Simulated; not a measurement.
# MgSc2S4 (Fd-3m): Mg_i (6-fold void), q = 0, part 2 of 2

Wanted: the geometry of Mg_i (6-fold void) at charge 0 in MgSc2S4 (Fd-3m), and the states that it brings. We take a cell of 56 host atoms with 1 Mg put in.

Plane-wave PAW DFT, PBEsol; relaxation and single points of a defect supercell.

So far: The structure; Relaxation, PBEsol.

## Step 3: Levels and charges at this geometry

Level of this step: plane-wave PAW DFT, PBEsol; single point of a neutral defect supercell on the structure relaxed with PBEsol.

Defect states can disperse in a cell of this size, so the energy is taken again at a 2×2×2 shifted mesh, on the relaxed structure. This run also reports how far each state near the gap is spread.

The sampling is now a 2×2×2 shifted mesh.

q0.point/input.yaml

```yaml
crystal:
  checkpoint: "../q0.relax.run"
  host: checkpoint
basis:
  ecutwfc: 420
  xc_grid: 2
hamiltonian:
  xc: pbesol
kpoints:
  mp_grid: { grid: [2, 2, 2], shift: [0.5, 0.5, 0.5] }
scf:
  occupations: { method: fermi_dirac, width: 0.01 }
  max_iter: 60
output:
  forces: true
  eigenvalues: true
  charged_corrections:
    epsilon: 6.61
    static_epsilon: 15.67
    defect_position: [0.25, 0.25, 0.007651]
  eigenstates: { localisation: true }
  populations: true
  band_densities: [{ bands: [v1, v1] }, { bands: [c1, c1] }]
  write_density: true
  write_potential: true
  volumetric_format: npy
checkpoint:
  read: "../q0.relax.run"
  write: "../q0.point.run"
  compress: false
  write_wavefunctions: false
  write_every: 100000
```

On the command line:

```bash
$ dft run input.yaml --threads 4 --pin off --max-ram 14131MiB --backend cpu --events-out ev --progress --plain --runs-dir out
```

Numbers of over 12 decimals in the logs are rounded to 6 here.

Output:

```text
[...]
crystal.checkpoint: the structure is that of <dir>, a `relax` run, at its step 7: its result, under pbesol at a charge of 0 e; 57 atoms read, 0 with a starting moment; crystal.structure_sha256 for this input is
[...]
Crystal: 57 atoms, lattice volume = 1184.527 Å³
Basis set: ecut = 420 eV, 23031 PW (Γ), exchange–correlation on 144×144×144 points (8 copies of the dense FFT grid, shifted against one another)
Bands: 286, of which v1, the nominal top of the filled ones, is band 229 counted from 1 (228 counted from 0)
Symmetry: 1 space group operations
[...]
k-points: 4 of 8 (time reversal used)
[...]
SCF iter   9: F=-79407.582285 eV  HF=-79407.582285 eV  |F-HF|=2.12e-8  |Δ(HF+E_count)|=   2.56e-8  Δρ=1.02e-6  dr2=2.71e-8  ethr=2.18e-11  ⟨swp⟩=9.8  Hψ=6651  notcnv=0
SCF 1 converged in 9 iterations: F = -79407.582285 eV  dr2 = 2.71e-8
[...]
SCF converged after 9 iterations
Free energy (F): -79407.582285 eV
[...]
Internal energy: -79407.575087 eV  (E = F + TS)
E sigma→0 (E₀):  -79407.578686 eV
Entropy (-TS):   -0.007198 eV (-0.126 meV/atom)
Fermi energy:    8.001753 eV
[...]
--- Forces (eV/Å), atoms counted from 1 ---
  atom   1  Mg    -0.00364308    -0.00676346    -0.00839516
  atom   2  Mg     0.00784986     0.01129466     0.00635133
  [... 1 atom left out ...]
  atom   4  Mg     0.00659583     0.00330061    -0.00001138
  atom   5  Mg     0.00330148     0.00507474    -0.00091233
  [... 11 atoms left out ...]
  atom  17  Sc     0.00188492     0.01002128     0.00355743
  [... 3 atoms left out ...]
  atom  21  Sc     0.00692233     0.00467473     0.00533899
  [... 3 atoms left out ...]
  atom  25  S     -0.00313315     0.01533353     0.02965086
  [... 3 atoms left out ...]
  atom  29  S      0.01424531     0.01320754    -0.04292731
  [... 19 atoms left out ...]
  atom  49  S     -0.03277497    -0.03187129     0.01652402
  [... 3 atoms left out ...]
  atom  53  S      0.01491296    -0.00738151     0.03142831
  [... 3 atoms left out ...]
  atom  57  Mg     0.00100055     0.00376814    -0.02932327
  max |Σ_I F_I| component: 2.16e-5 eV/Å
--- Band table (eV) ---
[...]
[... further k-points left out ...]
--- Löwdin populations: 57 sites ---
  site symbol       q [e]
     0     Mg      8.5872
     1     Mg      8.5785
  [... 1 atom left out ...]
     3     Mg      8.5865
     4     Mg      8.6046
  [... 11 atoms left out ...]
    16     Sc     10.2665
  [... 3 atoms left out ...]
    20     Sc     10.2666
  [... 3 atoms left out ...]
    24      S      6.8297
  [... 3 atoms left out ...]
    28      S      6.8371
  [... 19 atoms left out ...]
    48      S      6.8305
  [... 3 atoms left out ...]
    52      S      6.8297
  [... 3 atoms left out ...]
    56     Mg      8.5717
  spilling = 0.005378 (of n_electrons = 458.000000)
--- Band densities, each state counted as filled ---
  window                                       electrons  max residual (eV)  cut levels
  bands: [v1, v1]                               2.000000             2.1e-9           0
  bands: [c1, c1]                               2.000000             1.0e-6           0
```

Run time: 1.9 min. Hardware: 4 threads of Arm Neoverse V1, shared host; peak memory 5.7 GiB.

Under PBEsol at a 2×2×2 shifted mesh the largest force component on this structure is 0.04 eV/Å.

States next to the filling edge at the first k-point, on the run's own zero (eigenstates.tsv). The participation number counts the atoms that a state is spread over, of 57; bands count from 0.

```csv
spin,band,energy (eV),occupation,participation,largest share on,share
both,223,5.541,2.00,31.8,S41,0.07
both,224,5.545,2.00,30.3,S52,0.08
both,225,5.639,2.00,30.8,S30,0.07
both,226,5.893,2.00,30.4,S44,0.07
both,227,5.915,2.00,31.1,S44,0.07
both,228,7.967,1.94,37.0,Sc17,0.05
both,229,8.065,0.00,27.4,Sc24,0.07
both,230,8.089,0.00,25.1,Sc13,0.10
both,231,8.205,0.00,26.1,Sc17,0.09
both,232,8.257,0.00,30.8,Sc17,0.05
both,233,8.322,0.00,31.5,Sc13,0.06
```

Valence electrons by atom (Löwdin), nearest atoms first, with the excess over far atoms of the same element, which can also hold differences between inequivalent host sites (the log counts sites from 0):

```csv
atom,distance from the centre (Å),electrons,excess
Mg57,0.21,8.572,-0.007
S29,2.25,6.837,0.137
S49,2.26,6.831,0.131
S25,2.40,6.830,0.130
S53,2.41,6.830,0.130
Sc17,2.70,10.266,0.061
Sc21,2.71,10.267,0.061
Mg5,3.00,8.605,0.026
```

Electrostatic potential energy in the ac plane at fractional y = 0.250, through the centre, with atoms of Mg within 0.45 Å of it. With pseudopotentials it is smooth inside the atoms' cores, unlike the true potential.

Values in eV, 13 rows by 16 columns, each cell a mean:
```
 11   9   6  -4  -7   4   8  10  11  11  11  11  11  11  11  11
 10   7   6   8   8   6   6   9  11  11   9   8   7   9  10  11
 10   8   8   9  10   8   8   9  11  10   5 -12 -16   2   9  11
 10   9   9  10  10   9   9  10  11  10   4 -20 -24  -1   9  11
 10   7   6   8   9   6   6   9  11  10   8   4   3   8  10  11
 10   8   7   9  10   8   7  10  11  11  11  11  11  11  11  11
 11  11  10  10  10  10  11  11  11  10  10  11  11  10  10  11
 11  11   9   7   6   9  10  11  10   7   6   9   9   7   7  10
 11  10   5 -14 -18   1   9  11  10   7   6   8   9   6   6   9
 11  10   4 -19 -23  -1   9  11  11  10   9  10  10   9   9  11
 11  10   8   3   2   7  10  11  10   8   7   9   9   7   7  10
 11  10   7  -3  -6   4   9  11  10   7   5   8   9   6   6   9
 11  10   3 -23 -26  -4   9  11  11  10   9  10  11  10  10  11
```
Columns run along a (10.6 Å; values clipped at the 3rd and 97th percentile), rows up along c (10.6 Å). Atoms in or near the plane, at fractional coordinates: Mg at (0.25, 0.29), Mg at (0.75, 0.75), Mg at (0.25, 0.03).

Valence density in the ac plane at fractional y = 0.250, through the centre, with atoms of Mg within 0.45 Å of it. It is the smooth field of the valence electrons, not physical close to the nuclei.

Ten steps, logarithmic in the rise over the least value, from '_' (0 e/Å³) to '@' (20 e/Å³), each cell a mean:
```
__________..--++==....______________________________________
______....................__________________________________
____....::............::....________________________________
____..........____..........________________________________
______......________......________________--++==..__________
________________________________________..##@@@@++__________
________________________________________..**@@%%==__________
______......________......________________..----..__________
____..........____....::....________________________________
____..........____..........________________________________
______....__________......__________________________________
____________________________________________________________
____________________________________________________________
____________________________________......________......____
__________________________________..::::....____....::....__
__________..--**++::______________..........____..........__
__________::##@@@@==________________......________......____
__________..**%%%%--________________________________________
____________..--::..________________________________..______
__________________________________........______........____
________..__________..____________..::::....____....::....__
__________..::----....____________........______........____
__________..**@@%%==..________________..____________..______
__________::##@@@@==..______________________________________
```
Columns run along a (10.6 Å), rows up along c (10.6 Å). Atoms in or near the plane, at fractional coordinates: Mg at (0.25, 0.29), Mg at (0.75, 0.75), Mg at (0.25, 0.03).

From the caveats of place-levels on the PBEsol run of this state at a 2×2×2 shifted mesh, each cut to its opening words:

- charge 0: a band-filling correction moves a carrier to the host's band edge, which changes its energy by -0.298 eV
- charge 0: its displacements don't fall off away from the defect: farther atoms stand 0.07 Å off the host's places

## Step 4: Summary of results

| Property | Result |
| --- | --- |
| charge | 0 |
| total moment | none, the run has no spin polarisation |
| energy gained in the first finished relaxation of this state as set up | 2.80 eV, from the start as set up |
| largest displacement from the places given at the start | 0.43 Å |
| neighbours of Mg57 | S 2.30, S 2.30, S 2.39, S 2.40, Mg 2.79, Sc 2.84, Sc 2.84 Å |
| states at the filling edge | filled in part |

In words: At charge 0 the cell relaxes by 2.80 eV from its start (a figure that depends in part on that start) in its first finished relaxation; after the last one (PBEsol) atoms stand up to 0.43 Å from the places given at the start. place-levels (PBEsol) holds charge 0 at 0 μB (lowest) and 2 μB (0.03 eV over the lowest), and puts (+1/0) at 1.46 eV (with band filling) (no change of the lowest state) and (0/−1) at 1.46 eV (with band filling) (no change of the lowest state) above the valence top, with a gap of 1.46 eV. The energy fell by 2.799 eV from the randomly displaced start; against the sites as typed, Mg5 ends farthest off, by 0.43 Å, once the mean shift is taken out. Under PBEsol at a 2×2×2 shifted mesh, some levels at the filling edge are filled in part, under a smearing of 0.01 eV. Under PBEsol at a 2×2×2 shifted mesh, the place-levels run that reads this state adds a band-filling term of -0.30 eV, which it does where it finds carriers beyond a band edge of the host. What this leaves open: PBEsol makes the gap too small and tends to spread out bound carriers.

[Logs are printed without paths, hosts, clocks, repeated set-up lines and the standing remarks that a program may print on its own settings, such as how far it seeks lower states.]

[Hosts, paths, dates, database ids (printed as entryN), source tags and the programs' standing remarks are cut or masked in the printed files.]

[A defect's name tells the site on which it was built; relaxed atoms can leave that site.]

[For some hosts the program warned that the k-mesh of the response run may be too coarse for force constants and the static dielectric constant; such warnings are not shown here.]
